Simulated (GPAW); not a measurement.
## A GW chain in GPAW: PbI2 (P-3m1)

Symmetry: P-3m1, No. 164, trigonal system. Conventional cell: a = 4.555 Å, b = 4.555 Å, c = 6.977 Å, α = 90.00°, β = 90.00°, γ = 120.00°. Nearest to Pb lie 6 I at 3.21 Å. I has 3 Pb at 3.21 Å nearest. Farther neighbours and most contacts between anions are not listed.

```
method               : DFT, PBE, plane waves, PAW (and 1 further level or step)
program              : GPAW 26.7.0
settings of one run  : cutoff 450 eV, GPAW PAW setups 1.2.1 data release, 3×3×4 k-mesh, nbands 815
cost                 : 4 runs, 5.5 min in all on 4 MPI ranks of Arm Neoverse V1, shared host (the runs of this entry)
notes                : The cell and positions come from the Crystallography Open Database and are kept as given unless a step says otherwise. Limits: no spin-orbit coupling. Bands and cutoff are finite, so the gap is not at the basis limit. The miss can reach some tenths of an eV and take either sign; the mesh is an error of its own. The 3×3×4 mesh is coarse for this cell, which bears on the long-range parts of exchange and screening.
PBE gap              : 2.20 eV, direct
G0W0 gap on the mesh : 3.09 eV
GW settings          : 3×3×4 mesh, 374 bands, screening to 120 eV, Godby-Needs plasmon pole
known limits         : not at the basis limit; no spin-orbit coupling; coarse k mesh
```

G0W0 moves the gap on the mesh from 2.20 eV to 3.09 eV (+0.89 eV), with Z of 0.80 and 0.81 at the edges. Only 2 of the mesh's irreducible points were corrected, so a valley elsewhere could overtake.

[Paths, hosts, dates, memory and timing lines, banners, echoed tables and standing remarks are left out of the program output.]

[Logs are printed without paths, hosts, clocks, repeated set-up lines and the standing remarks that a program may print on its own settings, such as how far it seeks lower states.]

[Runs of the session that timed out or met a known fault of the program may be left out.]

[Hosts, paths, dates, database ids (printed as entryN), source tags and the programs' standing remarks are cut or masked in the printed files.]
